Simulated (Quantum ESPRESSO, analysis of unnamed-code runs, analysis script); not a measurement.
**Al_i in AlN (P6_3mc): levels and formation energies (Quantum ESPRESSO)**

Aim: transition levels and formation energies of Al_i in AlN (P6_3mc), from a cell of 72 host atoms with 1 Al put in.

Program: Quantum ESPRESSO 7.5. Level of theory: Quantum ESPRESSO plane-wave DFT, PBEsol, GBRV 1.5 PBEsol potentials. Results are calculated unless marked as measured.

## 1. Starting point

The cell holds 73 atoms: 37 Al and 36 N. Cell: a = 9.345 Å, b = 9.345 Å, c = 9.978 Å, α = 90.0°, β = 90.0°, γ = 120.0°. It derives from AlN (space group P6_3mc). Nearest the centre at fractional (0.768, 0.717, 0.095): Al73 at 0.00 Å, N71 at 1.83 Å, Al65 at 1.83 Å, N60 at 1.83 Å, Al62 at 1.83 Å, N68 at 1.83 Å, Al70 at 1.83 Å, N39 at 2.79 Å.

Coordinates:

```xyz
73
Lattice="9.3450 0.0000 0.0000 -4.6725 8.0930 0.0000 0.0000 0.0000 9.9778" Properties=species:S:1:pos:R:3 pbc="T T T"
Al    1.5575    0.8992    2.4901
Al    0.0000    1.7984    4.9845
N     1.5575    0.8992    4.3946
N     0.0000    1.7984    1.9002
Al    1.5575    0.8992    7.4790
Al    0.0000    1.7984    9.9734
N     1.5575    0.8992    9.3835
N     0.0000    1.7984    6.8891
Al    0.0000    3.5969    2.4901
Al   -1.5575    4.4961    4.9845
N     0.0000    3.5969    4.3946
N    -1.5575    4.4961    1.9002
Al    0.0000    3.5969    7.4790
Al   -1.5575    4.4961    9.9734
N     0.0000    3.5969    9.3835
N    -1.5575    4.4961    6.8891
Al   -1.5575    6.2945    2.4901
Al   -3.1150    7.1938    4.9845
N    -1.5575    6.2945    4.3946
N    -3.1150    7.1938    1.9002
Al   -1.5575    6.2945    7.4790
Al   -3.1150    7.1938    9.9734
N    -1.5575    6.2945    9.3835
N    -3.1150    7.1938    6.8891
Al    4.6725    0.8992    2.4901
Al    3.1150    1.7984    4.9845
N     4.6725    0.8992    4.3946
N     3.1150    1.7984    1.9002
Al    4.6725    0.8992    7.4790
Al    3.1150    1.7984    9.9734
N     4.6725    0.8992    9.3835
N     3.1150    1.7984    6.8891
Al    3.1150    3.5969    2.4901
Al    1.5575    4.4961    4.9845
N     3.1150    3.5969    4.3946
N     1.5575    4.4961    1.9002
Al    3.1150    3.5969    7.4790
Al    1.5575    4.4961    9.9734
N     3.1150    3.5969    9.3835
N     1.5575    4.4961    6.8891
Al    1.5575    6.2945    2.4901
Al    0.0000    7.1938    4.9845
N     1.5575    6.2945    4.3946
N     0.0000    7.1938    1.9002
Al    1.5575    6.2945    7.4790
Al    0.0000    7.1938    9.9734
N     1.5575    6.2945    9.3835
N     0.0000    7.1938    6.8891
Al    7.7875    0.8992    2.4901
Al    6.2300    1.7984    4.9845
N     7.7875    0.8992    4.3946
N     6.2300    1.7984    1.9002
Al    7.7875    0.8992    7.4790
Al    6.2300    1.7984    9.9734
N     7.7875    0.8992    9.3835
N     6.2300    1.7984    6.8891
Al    6.2300    3.5969    2.4901
Al    4.6725    4.4961    4.9845
N     6.2300    3.5969    4.3946
N     4.6725    4.4961    1.9002
Al    6.2300    3.5969    7.4790
Al    4.6725    4.4961    9.9734
N     6.2300    3.5969    9.3835
N     4.6725    4.4961    6.8891
Al    4.6725    6.2945    2.4901
Al    3.1150    7.1938    4.9845
N     4.6725    6.2945    4.3946
N     3.1150    7.1938    1.9002
Al    4.6725    6.2945    7.4790
Al    3.1150    7.1938    9.9734
N     4.6725    6.2945    9.3835
N     3.1150    7.1938    6.8891
Al    3.8273    5.8066    0.9479
```

Known beforehand: the electronic dielectric constant, (4.51, 4.51, 4.73) along x, y and z, and the static one, (8.19, 8.19, 9.69) along x, y and z, from a response run on this crystal (DFPT, PBEsol, ph.x of Quantum ESPRESSO) at that run's own cell.

The cell's shortest repeat is 9.3 Å.

## 2. Quantum ESPRESSO: the charge states

Each charge needs its own total energy at its own relaxed structure. These runs start from structures relaxed at a lower cutoff in the same cell. A uniform background keeps charged cells neutral.

Method: Quantum ESPRESSO plane-wave DFT, PBEsol, GBRV 1.5 PBEsol potentials. One state in full; the table below says how the others differ.

Contents of pw.in:

```
&CONTROL
  calculation = 'relax'
  prefix = 'pwscf'
  outdir = './tmp'
  pseudo_dir = './pseudo'
  tprnfor = .true.
  disk_io = 'low'
  nstep = 70
  forc_conv_thr = 0.00097
  etot_conv_thr = 0.0001
/
&SYSTEM
  ibrav = 0
  nat = 73
  ntyp = 2
  ecutwfc = 40
  ecutrho = 324
  nbnd = 149
  occupations = 'fixed'
  tot_charge = 1
  nosym = .true.
/
&ELECTRONS
  conv_thr = 7d-08
  electron_maxstep = 100
  mixing_beta = 0.5
/
&IONS
  ion_dynamics = 'bfgs'
/
ATOMIC_SPECIES
Al    26.9815 al_pbesol_v1.uspp.F.UPF
N     14.0070 n_pbesol_v1.2.uspp.F.UPF
CELL_PARAMETERS angstrom
   9.3449669907   -0.0000000009    0.0000000000
  -4.6724836458    8.0929788935    0.0000000000
   0.0000000000    0.0000000000    9.9778323650
ATOMIC_POSITIONS crystal
Al     0.2250123535    0.1139722324    0.2481592482
Al     0.1149854826    0.2249303255    0.5005759994
[... 19 atom lines left out ...]
Al     0.1121024455    0.8890887017    0.9958795855
[... 10 atom lines left out ...]
Al     0.5514099350    0.4340983510    0.2581446720
[... 2 atom lines left out ...]
N      0.4582182789    0.5679297501    0.1931808712
[... 1 atom line left out ...]
Al     0.4445051548    0.5591563308    0.9822835060
N      0.5549982258    0.4417884991    0.9362084762
[... 20 atom lines left out ...]
N      0.7792600378    0.5684506188    0.1921987603
[... 1 atom line left out ...]
Al     0.7832626167    0.5586839838    0.9821285040
[... 2 atom lines left out ...]
Al     0.9162743488    0.7882090424    0.2795727176
[... 2 atom lines left out ...]
N      0.7745278904    0.8788262694    0.2533864269
[... 1 atom line left out ...]
Al     0.7685659378    0.8698791745    0.9372589030
N      0.9073708278    0.7754853056    0.9144469578
[... 1 atom line left out ...]
Al     0.6881315782    0.7068884775    0.1318814691
K_POINTS crystal
1
0.25 0.25 0.25 1.0
```

Contents of pp_potential.in:

```
&INPUTPP
  prefix = 'pwscf'
  outdir = './tmp'
  filplot = 'potential.dat'
  plot_num = 11
/
&PLOT
  nfile = 1
  filepp(1) = 'potential.dat'
  iflag = 3
  output_format = 6
  fileout = 'potential.cube'
/
```

The run is started by

```sh
$ OMP_NUM_THREADS=1 mpirun -n 4 pw.x -in pw.in > pw.out
$ OMP_NUM_THREADS=1 mpirun -n 4 pp.x -in pp_potential.in > pp_potential.out
```

Output:

```text
[shortened: banners, details of potentials and solvers, and blank lines are left out]
     bravais-lattice index     =            0
     lattice parameter (alat)  =      17.6594  a.u.
     unit-cell volume          =    5092.3587 (a.u.)^3
     number of atoms/cell      =           73
     number of atomic types    =            2
     number of electrons       =       290.00
     number of Kohn-Sham states=          149
     kinetic-energy cutoff     =      40.0000  Ry
     charge density cutoff     =     324.0000  Ry
     scf convergence threshold =      7.0E-08
     mixing beta               =       0.5000
     number of iterations used =            8  plain     mixing
     energy convergence thresh.=      1.0E-04
     force convergence thresh. =      9.7E-04
     Exchange-correlation= SLA  PW   PSX  PSC
                           (   1   4  10   8   0   0   0)
     nstep                     =           70
     crystal axes: (cart. coord. in units of alat)
               a(1) = (   1.000000  -0.000000   0.000000 )
               a(2) = (  -0.500000   0.866025   0.000000 )
               a(3) = (   0.000000   0.000000   1.067723 )
     PseudoPot. # 1 for Al read from file:
     al_pbesol_v1.uspp.F.UPF
     Pseudo is Ultrasoft + core correction, Zval =  3.0
[...]
PseudoPot. # 2 for N  read from file:
     n_pbesol_v1.2.uspp.F.UPF
     Pseudo is Ultrasoft + core correction, Zval =  5.0
     atomic species   valence    mass     pseudopotential
     Al                3.00    26.98150     Al( 1.00)
     N                 5.00    14.00700     N ( 1.00)
     No symmetry found
     site n.     atom                  positions (alat units)
[...]
k = 0.2500 0.4330 0.2341 ( 21770 PWs)   bands (ev):
    -7.9712  -7.6147  -7.4519  -7.3244  -7.0855  -6.9906  -6.7591  -6.7028
[...]
highest occupied, lowest unoccupied level (ev):     9.9411   11.7903
!    total energy              =    -977.86238970 Ry
     estimated scf accuracy    <          8.6E-09 Ry
[...]
convergence has been achieved in  12 iterations
     Forces acting on atoms (cartesian axes, Ry/au):
     atom    1 type  1   force =    -0.00013560    0.00015099    0.00026349
[...]
Total force =     0.006419     Total SCF correction =     0.000090
[...]
number of scf cycles    =   1
     number of bfgs steps    =   0
     energy             new  =    -977.8623897046 Ry
     new trust radius        =       0.0024540706 bohr
[...]
ATOMIC_POSITIONS (crystal)
Al               0.2250096114        0.1139821055        0.2481732224
[...]
Self-consistent Calculation
[...]
k = 0.2500 0.4330 0.2341 ( 21770 PWs)   bands (ev):
    -7.9693  -7.6146  -7.4518  -7.3242  -7.0849  -6.9909  -6.7593  -6.7015
[...]
highest occupied, lowest unoccupied level (ev):     9.9414   11.7906
!    total energy              =    -977.86246817 Ry
[...]
convergence has been achieved in   7 iterations
     Forces acting on atoms (cartesian axes, Ry/au):
     atom    1 type  1   force =    -0.00014690   -0.00024047    0.00003871
[...]
Total force =     0.002538     Total SCF correction =     0.000017
[...]
bfgs converged in   4 scf cycles and   3 bfgs steps
[...]
End of BFGS Geometry Optimization
     Final energy             =    -977.8624681739 Ry
[...]
ATOMIC_POSITIONS (crystal)
Al               0.2249615191        0.1139653031        0.2482117921
[...]
JOB DONE.
```

Wall time 2.6 min (4 MPI ranks of Arm Neoverse V1, shared host); peak memory 1.4 GiB; 11 min of CPU time.

The runs, on 4 MPI ranks of Arm Neoverse V1, shared host:

```
charge  moment held (μB)                k-points  occupations    outcome  force calls  largest force component (eV/Å)     time
    +1           no spin  one point at (¼, ¼, ¼)        fixed  converged            4                           0.016  2.6 min
    +3           no spin  one point at (¼, ¼, ¼)        fixed  converged            3                           0.020    2 min
    +2                 1  one point at (¼, ¼, ¼)        fixed  converged            9                           0.020   11 min
     0                 1  one point at (¼, ¼, ¼)        fixed  converged            3                           0.021  4.2 min
```

## 3. Corrections and levels

A charged cell interacts with its periodic copies and the background. The energy of a point charge, screened by the host's static dielectric constant, removes the leading part. The potential at far atoms (Gaussian weight of 0.7 Å), less the host's and less the model's, gives a shift, which enters times the charge.

The host is the defect-free supercell at the same k-points; band edges come from the unit cell, dense mesh. Chemical potentials: Al (fcc) and N (N2 molecule), in the same program.

Quantum ESPRESSO, by state, in eV:

```
charge  moment (μB)  energy over the host, electrons at the valence top  point-charge term  shift at far sites  its spread  correction
    +1            0                                             -85.625              0.261               0.075       0.097       0.336
    +3            0                                             -93.359              2.348              -0.012       0.169       2.312
    +2            1                                             -89.116              1.044               0.027       0.104       1.099
     0            1                                             -81.164              0.000               0.127       0.106       0.000
```

Potentials at atomic sites for charge +1, some of the atoms:

```
atom  distance from the model charge, at the starting site (Å)  potential less the host's (eV)  point-charge model (eV)
 N60                                                     1.743                          -0.371                   -0.443
Al65                                                     2.196                          -0.665                   -0.277
Al22                                                     2.953                           0.363                   -0.074
Al57                                                     3.604                           0.017                    0.005
 N28                                                     4.168                          -0.149                    0.040
Al37                                                     4.184                           0.235                    0.046
Al17                                                     4.278                           0.018                    0.046
 N72                                                     4.305                           0.284                    0.041
 Al9                                                     4.665                           0.019                    0.066
Al61                                                     4.766                           0.231                    0.084
 N24                                                     4.976                           0.051                    0.088
Al21                                                     5.256                           0.334                    0.100
 N32                                                     5.735                           0.174                    0.115
 N16                                                     5.819                           0.309                    0.116
Al50                                                     6.167                           0.240                    0.116
```

Levels between the charges obtained, the lowest state of each, in eV from the valence top:

```
  level  corrected  uncorrected
(+3/+2)      3.030        4.244
(+2/+1)      2.728        3.491
 (+1/0)      4.125        4.461
```

Limit set by the element alone; other compounds of these elements are not counted. Chemical potentials from the elements' reference states: Al 0.00 eV, N -2.98 eV. Formation energies (Al-rich), with the Fermi level at the valence top and at the conduction bottom (gap 4.08 eV):

```
charge  at valence top (eV)  at conduction bottom (eV)  correction included (eV)
    +3                -0.37                      11.86                      2.31
    +2                 2.66                      10.81                      1.10
    +1                 5.39                       9.47                      0.34
     0                 9.52                       9.52                      0.00
```

Fermi level (eV), lowest formation energy (eV) and a bar from the least value:
```
     0.00      -0.37 
     0.37       0.74 ###
     0.74       1.85 #######
     1.11       2.96 ##########
     1.48       4.07 ##############
     1.85       5.18 #################
     2.22       6.31 ####################
     2.59       7.42 ########################
     2.96       8.36 ###########################
     3.33       8.73 ############################
     3.71       9.10 #############################
     4.08       9.47 ##############################
```

Limit set by the element alone; other compounds of these elements are not counted. Chemical potentials from the elements' reference states: N 0.00 eV, Al -2.98 eV. Formation energy by charge state (N-rich; gap 4.08 eV):

```
charge  at valence top (eV)  at conduction bottom (eV)  correction included (eV)
    +3                 2.62                      14.84                      2.31
    +2                 5.65                      13.80                      1.10
    +1                 8.37                      12.45                      0.34
     0                12.50                      12.50                      0.00
```

Fermi level (eV), lowest formation energy (eV) and a bar from the least value:
```
     0.00       2.62 
     0.37       3.73 ###
     0.74       4.84 #######
     1.11       5.95 ##########
     1.48       7.06 ##############
     1.85       8.17 #################
     2.22       9.29 ####################
     2.59      10.40 ########################
     2.96      11.34 ###########################
     3.33      11.71 ############################
     3.71      12.08 #############################
     4.08      12.45 ##############################
```

## 4. What came out

- gap of the host: 4.08 eV
- level (plus 3/plus 1): 2.88 eV above the valence top
- formation energy at charge plus 3, Fermi level at the valence top, the exchanged atoms from their elements: -0.37 eV
- formation energy at charge plus 2, Fermi level at the valence top, the exchanged atoms from their elements: 2.66 eV
- formation energy at charge plus 1, Fermi level at the valence top, the exchanged atoms from their elements: 5.39 eV

In words: With Quantum ESPRESSO, Al_i has (+3/+1) at 2.88 eV above the valence top and, in doubt (see the remarks), (+1/0) at 4.13 (just past the conduction bottom) eV, in a gap of 4.08 eV (charges 0 to +3 were run). The largest correction, 2.312 eV at charge +3, is 2.348 eV from the point charge and -0.037 eV from the shift. Of the steps between neighbouring charges, (+1/0) (4.13 eV) lies outside the gap. Where such a step puts a carrier into a host band, it costs more at these k-points than at the band edge (no band-filling term is applied), and its value means little; where the carrier stays bound, the too small gap or a large relaxation puts the step outside. (+3/+2) stands at 3.03 eV corrected and at 4.12 eV with the shift of the neutral cell alone; the second value is within 0.25 eV of a band edge or past it. The correction assumes a bound carrier. (+1/0) lies within 0.15 eV of a band edge, inside the error of the method. At this k-point the host supercell misses the unit cell's energy on a dense mesh by 0.016 eV an atom, so the levels may move on a mesh. The added atom ends up to 0.8 Å from its starting site, where the model charge stands; other sites weren't tried, so a charge may sit in a place that isn't its lowest. The potential shift scatters over the far sites; times the charge that is up to 0.51 eV, a measure of how far the corrections hold. Under Al-rich conditions the lowest formation energy of the charges run is negative for Fermi levels from 0.00 to 0.12 eV. Where the chemical potentials rest on the N2 molecule, as in the limit rich in that element, it is taken at 0 K, with no correction of the binding and no zero-point energy. Limits: one k-point off the zone centre stands for the whole zone; PBEsol makes the gap too small and tends to spread out bound carriers.

[Logs are printed without paths, hosts, clocks, repeated set-up lines and the standing remarks that a program may print on its own settings, such as how far it seeks lower states.]

[Hosts, paths, dates, database ids (printed as entryN), source tags and the programs' standing remarks are cut or masked in the printed files.]

[Where a table of states has a column of steps, it counts the stored structures, which are thinned; the runs took as many ionic steps or more.]

[For some hosts the program warned that the k-mesh of the response run may be too coarse for force constants and the static dielectric constant; such warnings are not shown here.]
